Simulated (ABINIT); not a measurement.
# PtSeS (P3m1): a self-consistent loop beyond G0W0, cycle by cycle, part 2 of 3

Wanted: G0W0 and self-consistent gaps of PtSeS (P3m1), with the cost of the cycles.

ABINIT 10.8.3; LDA and many-body steps on it, plane waves. Known limits of the many-body steps: not at the basis limit; no spin polarisation; d states lean on the start; no spin-orbit coupling; coarse k mesh.

So far. Step 5 (evGW0, cycle 1): Against G0W0 in ABINIT (3×3×2 mesh, 66 bands, screening to 106.1 eV, Godby-Needs plasmon pole), the gap moves by +0.196 eV. This first cycle still uses the starting levels; it takes the full correction, at all points of the mesh, and its linearised value is 1.163 eV. Step 6 (evGW0, cycle 2): Against the cycle before, the gap moves by −0.140 eV.

**7. evGW0, cycle 3**

Level of this step: evGW0 on LDA, plane waves, norm-conserving pseudopotentials (ABINIT).

The input, run.abi:

```
acell 3*1.0 Angstrom
rprim 
  3.682483399834 -0.000000000008 0.000000000000
  -1.841241699910 3.189124173275 0.000000000000
  0.000000000000 0.000000000000 5.426380000000
ntypat 3
znucl 78 34 16
natom 3
typat 1 2 3
xred 
  0.333333333333 0.666666666667 0.008069000000
  -0.000000000000 0.000000000000 0.761670000000
  0.666666666667 0.333333333333 0.230261000000
pp_dirpath "pseudos"
pseudos "Pt.upf, Se.upf, S.upf"
ecut 48
ngkpt 3 3 2
nshiftk 1
shiftk 0 0 0
kptopt 1
chksymbreak 0
istwfk *1
occopt 1
irdwfk 1
optdriver 4
nband 66
gwcalctyp 10
ecutsigx 48
symsigma 1
nkptgw 6
kptgw 
  0.0000000000 0.0000000000 0.0000000000
  0.3333333333 0.0000000000 0.0000000000
  0.3333333333 0.3333333333 0.0000000000
  0.0000000000 0.0000000000 0.5000000000
  0.3333333333 0.0000000000 0.5000000000
  0.3333333333 0.3333333333 0.5000000000
bdgw 
  16 28
  16 28
  16 28
  16 28
  16 28
  16 28
ecuteps 3.9
irdscr 1
ppmodel 1
irdqps 1
indata_prefix "in"
outdata_prefix "out"
tmpdata_prefix "tmp"
```

On the command line:

```
$ OMP_NUM_THREADS=1 mpirun -n 4 abinit run.abi > log
```

The program printed:

```text
.Version 10.8.3 of ABINIT. v10.8.2 released Aug 2026.

 Symmetries : space group P3 m 1 (#156); Bravais hP (primitive hexag.)
[... echo of the input left out ...]
== DATASET  1 ==================================================================
-   mpi_nproc: 4, omp_nthreads: 1 (-1 if OMP is not activated)

--- !DatasetInfo
iteration_state: {dtset: 1, }
dimensions: {natom: 3, nkpt: 6, mband: 66, nsppol: 1, nspinor: 1, nspden: 1, mpw: 6848, }
cutoff_energies: {ecut:  48.0, pawecutdg:  -1.0, }
[...]
.  kptgw no:  4; Maximum DeltaE = (   0.009   0.000) for band index: 13
.  kptgw no:  5; Maximum DeltaE = (  -0.008  -0.000) for band index: 11
.  kptgw no:  6; Maximum DeltaE = (   0.011  -0.000) for band index: 12

== END DATASET(S) ==============================================================
================================================================================

 -outvars: echo values of variables after computation  --------
           etotal      0.0000000000E+00
            nband          66
             nkpt           6
          spgroup         156
 [... the other variables as echoed above ...]

 Calculation completed.
```

The job ended after 37 s (4 MPI ranks of Intel Xeon Platinum 8259CL at 2.50GHz (Skylake/Cascade Lake), shared host; peak memory 1.2 GiB).

This step gave:

| Quantity | Value |
| --- | --- |
| quasiparticle gap on the mesh | 1.239 eV |
| gap of the density functional on the mesh | 0.3883 eV |
| k of the valence top | 0, 0, 0 |
| k of the conduction bottom | 0.3333, 0.3333, 0 |
| least direct quasiparticle gap on the computed points | 2.496 eV |

Against the cycle before, the gap moves by +0.020 eV.

**8. evGW0, cycle 4**

run.abi is that of step 7.

The program printed:

```text
.Version 10.8.3 of ABINIT. v10.8.2 released Aug 2026.

 Symmetries : space group P3 m 1 (#156); Bravais hP (primitive hexag.)
[... echo of the input left out ...]
== DATASET  1 ==================================================================
-   mpi_nproc: 4, omp_nthreads: 1 (-1 if OMP is not activated)

--- !DatasetInfo
iteration_state: {dtset: 1, }
dimensions: {natom: 3, nkpt: 6, mband: 66, nsppol: 1, nspinor: 1, nspden: 1, mpw: 6848, }
cutoff_energies: {ecut:  48.0, pawecutdg:  -1.0, }
[...]
.  kptgw no:  4; Maximum DeltaE = (   0.003  -0.000) for band index:  4
.  kptgw no:  5; Maximum DeltaE = (  -0.003  -0.002) for band index:  2
.  kptgw no:  6; Maximum DeltaE = (  -0.001  -0.000) for band index: 12

== END DATASET(S) ==============================================================
================================================================================

 -outvars: echo values of variables after computation  --------
           etotal      0.0000000000E+00
            nband          66
             nkpt           6
          spgroup         156
 [... the other variables as echoed above ...]

 Calculation completed.
```

Wall time 38 s (4 MPI ranks); peak memory 1.2 GiB.

Numbers from this step:

```
quasiparticle gap on the mesh                         : 1.236 eV
gap of the density functional on the mesh             : 0.3883 eV
k of the valence top                                  : 0, 0, 0
k of the conduction bottom                            : 0.3333, 0.3333, 0
least direct quasiparticle gap on the computed points : 2.495 eV
```

Against the cycle before, the gap moves by −0.003 eV.

**9. Screening, 3×3×2 mesh, 66 bands, screening to 106.1 eV**

This step: RPA screening on LDA, plane waves, norm-conserving pseudopotentials.

The input, run.abi:

```
acell 3*1.0 Angstrom
rprim 
  3.682483399834 -0.000000000008 0.000000000000
  -1.841241699910 3.189124173275 0.000000000000
  0.000000000000 0.000000000000 5.426380000000
ntypat 3
znucl 78 34 16
natom 3
typat 1 2 3
xred 
  0.333333333333 0.666666666667 0.008069000000
  -0.000000000000 0.000000000000 0.761670000000
  0.666666666667 0.333333333333 0.230261000000
pp_dirpath "pseudos"
pseudos "Pt.upf, Se.upf, S.upf"
ecut 48
ngkpt 3 3 2
nshiftk 1
shiftk 0 0 0
kptopt 1
chksymbreak 0
istwfk *1
occopt 1
irdwfk 1
optdriver 3
nband 66
ecuteps 3.9
inclvkb 2
awtr 1
symchi 1
gwcalctyp 10
mbpt_sciss 0.846 eV
nqptdm 1
qptdm 
  0 0 0
indata_prefix "in"
outdata_prefix "out"
tmpdata_prefix "tmp"
```

The program printed:

```text
.Version 10.8.3 of ABINIT. v10.8.2 released Aug 2026.

 Symmetries : space group P3 m 1 (#156); Bravais hP (primitive hexag.)
[... echo of the input left out ...]
== DATASET  1 ==================================================================
-   mpi_nproc: 4, omp_nthreads: 1 (-1 if OMP is not activated)

--- !DatasetInfo
iteration_state: {dtset: 1, }
dimensions: {natom: 3, nkpt: 6, mband: 66, nsppol: 1, nspinor: 1, nspden: 1, mpw: 6848, }
cutoff_energies: {ecut:  48.0, pawecutdg:  -1.0, }
electrons: {nelect:   4.80000000E+01, charge:   0.00000000E+00, occopt:   1.00000000E+00, tsmear:   1.00000000E-02, }

 SCREENING: Calculation of the susceptibility and dielectric matrices

 Based on a program developped by R.W. Godby, V. Olevano, G. Onida, and L. Reining.
 Incorporated in ABINIT by V. Olevano, G.-M. Rignanese, and M. Torrent.
.Using double precision arithmetic ; gwpc =  8

[... cell and pseudopotentials left out ...]
--------------------------------------------------------------------------------

 ==== K-mesh for the wavefunctions ====
 Number of points in the irreducible wedge :     6
[... list of points left out ...]
 Together with  6 symmetry operations and time-reversal symmetry
 yields    18 points in the full Brillouin Zone.

 ==== Q-mesh for the screening function ====
 Number of points in the irreducible wedge :     6
[... list of points left out ...]
 Together with  6 symmetry operations and time-reversal symmetry
 yields    18 points in the full Brillouin Zone.

 setmesh: FFT mesh size selected  =    25x   25x   45
          total number of points  =        28125

 vcoul_init : cutoff-mode = AUXILIARY_FUNCTION
 q-points for optical limit:   1
     1)      0.000010    0.000020    0.000030

 Dielectric matrix will be calculated only for some
 selected q points provided by the user through the input variables
 nqptdm and qptdm

- screening: taking advantage of time-reversal symmetry
- Maximum band index for partially occupied states nbvw = 24
- Remaining bands to be divided among processors   nbcw = 42
- Number of bands treated by each node ~10

 rdqps: reading QP wavefunctions of the previous step
        looking for file in_QPS
 file not found, 1st iteration initialized with KS eigenelements

 screening : performing a first self-consistency
 update of the energies in W by a scissor operator
 applying a scissor operator of [eV] :   0.846

 Number of electrons calculated from density =   48.0000; Expected =   48.0000
 average of density, n =  0.111615
 r_s =    1.2884
 omega_plasma =   32.2268 [eV]

 calculating chi0 at frequencies [eV] :
  1    0.000000E+00    0.000000E+00
  2    0.000000E+00    3.222676E+01

--------------------------------------------------------------------------------
  q-point number  1        q = ( 0.000000, 0.000000, 0.000000) [r.l.u.]
--------------------------------------------------------------------------------
[... chi0 elements left out ...]
 For q-point:  0.000010 0.000020 0.000030
  dielectric constant =  10.4648
  dielectric constant without local fields =  12.4854

  Average fulfillment of the sum rule on Im[epsilon] for q-point    1 :     36.26  [%]
[... wings left out ...]
== END DATASET(S) ==============================================================
================================================================================

 -outvars: echo values of variables after computation  --------
           etotal      0.0000000000E+00
            nband          66
             nkpt           6
          spgroup         156
 [... the other variables as echoed above ...]

 Calculation completed.
```

Elapsed: 13 s, on 4 MPI ranks; peak memory 0.96 GiB; 49 s of CPU time.

Numbers from this step:

- ε∞ with local fields, on this mesh, along the program's q direction: 10.46
- the same without local fields: 12.49
- plasma frequency: 32.23 eV
- plane waves in the screening matrix: 159

This screening uses the functional's bands under a rigid shift, the mean opening of the cycle before.

**10. Screening, 3×3×2 mesh, 66 bands, screening to 106.1 eV**

This step: RPA screening on LDA from quasiparticle energies, plane waves, norm-conserving pseudopotentials.

run.abi, as its differences from that of step 9:

```diff
@@ -30,7 +30,11 @@
 symchi 1
+irdqps 1
 gwcalctyp 10
-mbpt_sciss 0.846 eV
-nqptdm 1
+nqptdm 5
 qptdm 
-  0 0 0
+  0.3333333333 0.0000000000 0.0000000000
+  0.3333333333 0.3333333333 0.0000000000
+  0.0000000000 0.0000000000 0.5000000000
+  0.3333333333 0.0000000000 0.5000000000
+  0.3333333333 0.3333333333 0.5000000000
 indata_prefix "in"
```

The input, mrgscr.stdin:

```
2
merged
q0_SCR
out_SCR
1
```

On the command line:

```
$ OMP_NUM_THREADS=1 mpirun -n 4 abinit run.abi > log; mrgscr < mrgscr.stdin
```

The program printed:

```text
.Version 10.8.3 of ABINIT. v10.8.2 released Aug 2026.

 Symmetries : space group P3 m 1 (#156); Bravais hP (primitive hexag.)
[... echo of the input left out ...]
== DATASET  1 ==================================================================
-   mpi_nproc: 4, omp_nthreads: 1 (-1 if OMP is not activated)

--- !DatasetInfo
iteration_state: {dtset: 1, }
dimensions: {natom: 3, nkpt: 6, mband: 66, nsppol: 1, nspinor: 1, nspden: 1, mpw: 6848, }
cutoff_energies: {ecut:  48.0, pawecutdg:  -1.0, }
[...]
q-point number  1        q = ( 0.333333, 0.000000, 0.000000) [r.l.u.]
--------------------------------------------------------------------------------
[... chi0 elements left out ...]
  Average fulfillment of the sum rule on Im[epsilon] for q-point    2 :     42.04  [%]

--------------------------------------------------------------------------------
  q-point number  2        q = ( 0.333333, 0.333333, 0.000000) [r.l.u.]
--------------------------------------------------------------------------------
[... chi0 elements left out ...]
  Average fulfillment of the sum rule on Im[epsilon] for q-point    3 :     38.61  [%]

 [... 3 further q-points ...]
```

It took 12 s on 4 MPI ranks; peak memory 0.75 GiB; 49 s of CPU time.

Numbers from this step:

* plasma frequency: 32.23 eV
* plane waves in the screening matrix: 159

This screening reads the quasiparticle levels of the cycle before.

**11. evGW, cycle 1**

This step: evGW on LDA, plane waves, norm-conserving pseudopotentials.

run.abi, as its differences from that of step 10:

```diff
@@ -24,12 +24,10 @@
 irdwfk 1
-optdriver 3
+optdriver 4
 nband 66
-ecuteps 3.9
-inclvkb 2
-awtr 1
-symchi 1
-irdqps 1
 gwcalctyp 10
-nqptdm 5
-qptdm 
+ecutsigx 48
+symsigma 1
+nkptgw 6
+kptgw 
+  0.0000000000 0.0000000000 0.0000000000
   0.3333333333 0.0000000000 0.0000000000
@@ -39,2 +37,13 @@
   0.3333333333 0.3333333333 0.5000000000
+bdgw 
+  16 28
+  16 28
+  16 28
+  16 28
+  16 28
+  16 28
+ecuteps 3.9
+irdscr 1
+ppmodel 1
+irdqps 1
 indata_prefix "in"
```

On the command line:

```
$ OMP_NUM_THREADS=1 mpirun -n 4 abinit run.abi > log
```

The program printed:

```text
.Version 10.8.3 of ABINIT. v10.8.2 released Aug 2026.

 Symmetries : space group P3 m 1 (#156); Bravais hP (primitive hexag.)
[... echo of the input left out ...]
== DATASET  1 ==================================================================
-   mpi_nproc: 4, omp_nthreads: 1 (-1 if OMP is not activated)

--- !DatasetInfo
iteration_state: {dtset: 1, }
dimensions: {natom: 3, nkpt: 6, mband: 66, nsppol: 1, nspinor: 1, nspden: 1, mpw: 6848, }
cutoff_energies: {ecut:  48.0, pawecutdg:  -1.0, }
[...]
.  kptgw no:  4; Maximum DeltaE = (  -0.075   0.008) for band index:  3
.  kptgw no:  5; Maximum DeltaE = (   0.057   0.000) for band index:  1
.  kptgw no:  6; Maximum DeltaE = (  -0.117   0.018) for band index:  3

== END DATASET(S) ==============================================================
================================================================================

 -outvars: echo values of variables after computation  --------
           etotal      0.0000000000E+00
            nband          66
             nkpt           6
          spgroup         156
 [... the other variables as echoed above ...]

 Calculation completed.
```

It took 37 s on 4 MPI ranks; peak memory 1.2 GiB.

This step gave:

```yaml
quasiparticle_gap_on_the_mesh: 1.325 eV
gap_of_the_density_functional_on_the_mesh: 0.3883 eV
k_of_the_valence_top: 0, 0, 0
k_of_the_conduction_bottom: 0.3333, 0.3333, 0
least_direct_quasiparticle_gap_on_the_computed_points: 2.622 eV
```

Against G0W0 in ABINIT (3×3×2 mesh, 66 bands, screening to 106.1 eV, Godby-Needs plasmon pole), the gap moves by +0.162 eV.

**12. Screening, 3×3×2 mesh, 66 bands, screening to 106.1 eV**

This step: RPA screening on LDA, plane waves, norm-conserving pseudopotentials.

The input, run.abi:

```
acell 3*1.0 Angstrom
rprim 
  3.682483399834 -0.000000000008 0.000000000000
  -1.841241699910 3.189124173275 0.000000000000
  0.000000000000 0.000000000000 5.426380000000
ntypat 3
znucl 78 34 16
natom 3
typat 1 2 3
xred 
  0.333333333333 0.666666666667 0.008069000000
  -0.000000000000 0.000000000000 0.761670000000
  0.666666666667 0.333333333333 0.230261000000
pp_dirpath "pseudos"
pseudos "Pt.upf, Se.upf, S.upf"
ecut 48
ngkpt 3 3 2
nshiftk 1
shiftk 0 0 0
kptopt 1
chksymbreak 0
istwfk *1
occopt 1
irdwfk 1
optdriver 3
nband 66
ecuteps 3.9
inclvkb 2
awtr 1
symchi 1
gwcalctyp 10
mbpt_sciss 0.963 eV
nqptdm 1
qptdm 
  0 0 0
indata_prefix "in"
outdata_prefix "out"
tmpdata_prefix "tmp"
```

The program printed:

```text
.Version 10.8.3 of ABINIT. v10.8.2 released Aug 2026.

 Symmetries : space group P3 m 1 (#156); Bravais hP (primitive hexag.)
[... echo of the input left out ...]
== DATASET  1 ==================================================================
-   mpi_nproc: 4, omp_nthreads: 1 (-1 if OMP is not activated)

--- !DatasetInfo
iteration_state: {dtset: 1, }
dimensions: {natom: 3, nkpt: 6, mband: 66, nsppol: 1, nspinor: 1, nspden: 1, mpw: 6848, }
cutoff_energies: {ecut:  48.0, pawecutdg:  -1.0, }
[...]
[... chi0 elements left out ...]
 For q-point:  0.000010 0.000020 0.000030
  dielectric constant =  10.2223
  dielectric constant without local fields =  12.1680

  Average fulfillment of the sum rule on Im[epsilon] for q-point    1 :     36.46  [%]
[... wings left out ...]
== END DATASET(S) ==============================================================
================================================================================

 -outvars: echo values of variables after computation  --------
           etotal      0.0000000000E+00
            nband          66
             nkpt           6
          spgroup         156
 [... the other variables as echoed above ...]

 Calculation completed.
```

Run time: 12 s. Hardware: 4 MPI ranks; peak memory 0.96 GiB; 49 s of CPU time.

Numbers from this step:

* ε∞ with local fields, on this mesh, along the program's q direction: 10.22
* the same without local fields: 12.17
* plasma frequency: 32.23 eV
* plane waves in the screening matrix: 159

This screening uses the functional's bands under a rigid shift, the mean opening of the cycle before.

[end of part 2 of 3]

[Paths, hosts, dates, memory and timing lines, banners, echoed tables and standing remarks are left out of the program output.]

[Logs are printed without paths, hosts, clocks, repeated set-up lines and the standing remarks that a program may print on its own settings, such as how far it seeks lower states.]

[Runs of the session that timed out or met a known fault of the program may be left out.]

[Hosts, paths, dates, database ids (printed as entryN), source tags and the programs' standing remarks are cut or masked in the printed files.]

[G0W0 gaps are taken among the corrected bands and points alone; a level outside them can change the order at an edge.]

[Where the unnamed code stands beside ABINIT at settings called matched, ABINIT's density can come from a denser mesh and the files from another edition; pairs whose starting gaps differed by over 0.03 eV were left out, so agreement reads better than it is.]
